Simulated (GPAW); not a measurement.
Computed S K edges (GPAW, PBE, full core hole (charged cell), supercells with 7.1 to 7.2 Å between holes, Gaussian full width 0.9 eV up to 4 eV, rising linearly to 3.5 eV at 25 eV) of these absorbers are given in random order:
A. CdS (Hawleyite, F-43m): 4 Cd at 2.53 Å (tetrahedral, site symmetry -43m)
B. CdS (Greenockite, P6_3mc): 1 Cd at 2.53 Å and 3 Cd at 2.54 Å (tetrahedral, site symmetry 3m)

Energy from 2465.4 eV of photon energy (total-energy differences plus the lowest empty eigenvalue of the charged cell, less 16.9 eV, the free-atom term for the hole's spin); mean of 1 over the first 20 eV. Such values are good to a few eV.

| E (eV) | spectrum 1 | spectrum 2 |
| --- | --- | --- |
| -2.0 | 0.00 | 0.00 |
| -1.5 | 0.00 | 0.00 |
| -1.0 | 0.00 | 0.00 |
| -0.5 | 0.00 | 0.00 |
| 0.0 | 0.00 | 0.00 |
| 0.5 | 0.05 | 0.02 |
| 1.0 | 0.16 | 0.16 |
| 1.5 | 0.39 | 0.41 |
| 2.0 | 1.08 | 0.84 |
| 2.5 | 1.97 | 1.78 |
| 3.0 | 2.08 | 2.35 |
| 3.5 | 1.53 | 2.03 |
| 4.0 | 1.63 | 1.71 |
| 4.5 | 1.93 | 1.46 |
| 5.0 | 1.44 | 1.17 |
| 5.5 | 1.39 | 1.39 |
| 6.0 | 1.70 | 1.67 |
| 6.5 | 1.64 | 1.51 |
| 7.0 | 1.21 | 1.24 |
| 7.5 | 0.80 | 1.06 |
| 8.0 | 0.67 | 0.95 |
| 8.5 | 0.73 | 0.93 |
| 9.0 | 0.77 | 0.91 |
| 9.5 | 0.69 | 0.72 |
| 10.0 | 0.56 | 0.47 |
| 10.5 | 0.52 | 0.36 |
| 11.0 | 0.58 | 0.43 |
| 11.5 | 0.69 | 0.56 |
| 12.0 | 0.85 | 0.70 |
| 12.5 | 1.02 | 0.87 |
| 13.0 | 1.17 | 1.07 |
| 13.5 | 1.26 | 1.28 |
| 14.0 | 1.27 | 1.41 |
| 14.5 | 1.22 | 1.43 |
| 15.0 | 1.13 | 1.34 |
| 15.5 | 1.05 | 1.18 |
| 16.0 | 0.97 | 1.01 |
| 16.5 | 0.90 | 0.86 |
| 17.0 | 0.84 | 0.76 |
| 17.5 | 0.79 | 0.70 |
| 18.0 | 0.74 | 0.68 |
| 18.5 | 0.70 | 0.68 |
| 19.0 | 0.69 | 0.69 |
| 19.5 | 0.69 | 0.72 |
| 20.0 | 0.72 | 0.75 |
| 20.5 | 0.76 | 0.78 |
| 21.0 | 0.82 | 0.82 |
| 21.5 | 0.89 | 0.85 |
| 22.0 | 0.97 | 0.90 |
| 22.5 | 1.05 | 0.96 |
| 23.0 | 1.12 | 1.04 |
| 23.5 | 1.18 | 1.12 |
| 24.0 | 1.22 | 1.20 |
| 24.5 | 1.24 | 1.25 |
| 25.0 | 1.25 | 1.29 |
| 25.5 | 1.24 | 1.29 |
| 26.0 | 1.22 | 1.28 |
| 26.5 | 1.19 | 1.25 |
| 27.0 | 1.15 | 1.20 |
| 27.5 | 1.11 | 1.15 |
| 28.0 | 1.09 | 1.10 |
| 28.5 | 1.08 | 1.06 |
| 29.0 | 1.08 | 1.03 |
| 29.5 | 1.09 | 1.02 |
| 30.0 | 1.10 | 1.03 |
| 30.5 | 1.10 | 1.05 |
| 31.0 | 1.09 | 1.06 |
| 31.5 | 1.07 | 1.07 |
| 32.0 | 1.04 | 1.06 |

The database entry behind the starting cell differs from later determinations by our own check (about 0.35 % long), so it need not match the best structure at ambient conditions.

Which spectrum belongs to which crystal?

Spectrum 1 is B (rising edge 2467.1 eV, maxima 2.8 eV (2.16) and 4.4 eV (1.95) above its zero). Spectrum 2 is A (rising edge 2467.2 eV, maxima 3.0 eV (2.35) and 6.1 eV (1.67) above its zero). After the best relative shift (up to 4 eV allowed) the shapes differ by 14 % r.m.s. (of the curve's own r.m.s. level). Between 0 and 20 eV on the axis shown, they part most near 3.6 eV, where CdS (Hawleyite, F-43m) is higher by 0.5. The rising edges coincide within 0.3 eV. The computed edges of the forms differ. How much of a difference is left by the finite cells wasn't tested for these crystals.

 Lifetime broadening is put in by hand, and intensities beyond about 20 eV depend on it. Meshes are coarse enough for small ripples in CdS (Hawleyite, F-43m) and CdS (Greenockite, P6_3mc). The structures are entries of the Crystallography Open Database, used as given.

Wall times in the study that this comes from, which may hold more runs than are used here (GPAW, PBE, CdS, cutoff 430 eV), on shared hosts:

| run | atoms | k-mesh | spectrum's k-mesh | empty bands | core hole | hardware | wall time |
| --- | --- | --- | --- | --- | --- | --- | --- |
| SCF | 4 | 7×7×4 | – | – | – | 4 MPI ranks of Intel Xeon Platinum 8488C (Sapphire Rapids) | 12 s |
| SCF | 12 | 3×3×3 | – | – | – | 4 MPI ranks of Intel Xeon Platinum 8488C (Sapphire Rapids) | 31 s |
| core-level spectrum | 12 | 3×3×3 | 4×4×4 | 182 | FCH | 4 MPI ranks of Intel Xeon Platinum 8488C (Sapphire Rapids) | 4.1 min |
| SCF | 2 | 7×7×7 | – | – | – | 4 MPI ranks of Arm Neoverse V1 | 4.3 s |
| SCF | 12 | 3×2×3 | – | – | – | 4 MPI ranks of Arm Neoverse V1 | 26 s |
| core-level spectrum | 12 | 3×2×3 | 3×3×3 | 179 | FCH | 4 MPI ranks of Arm Neoverse V1 | 3.2 min |

[Hosts, paths, dates, database ids (printed as entryN), source tags and the programs' standing remarks are cut or masked in the printed files.]
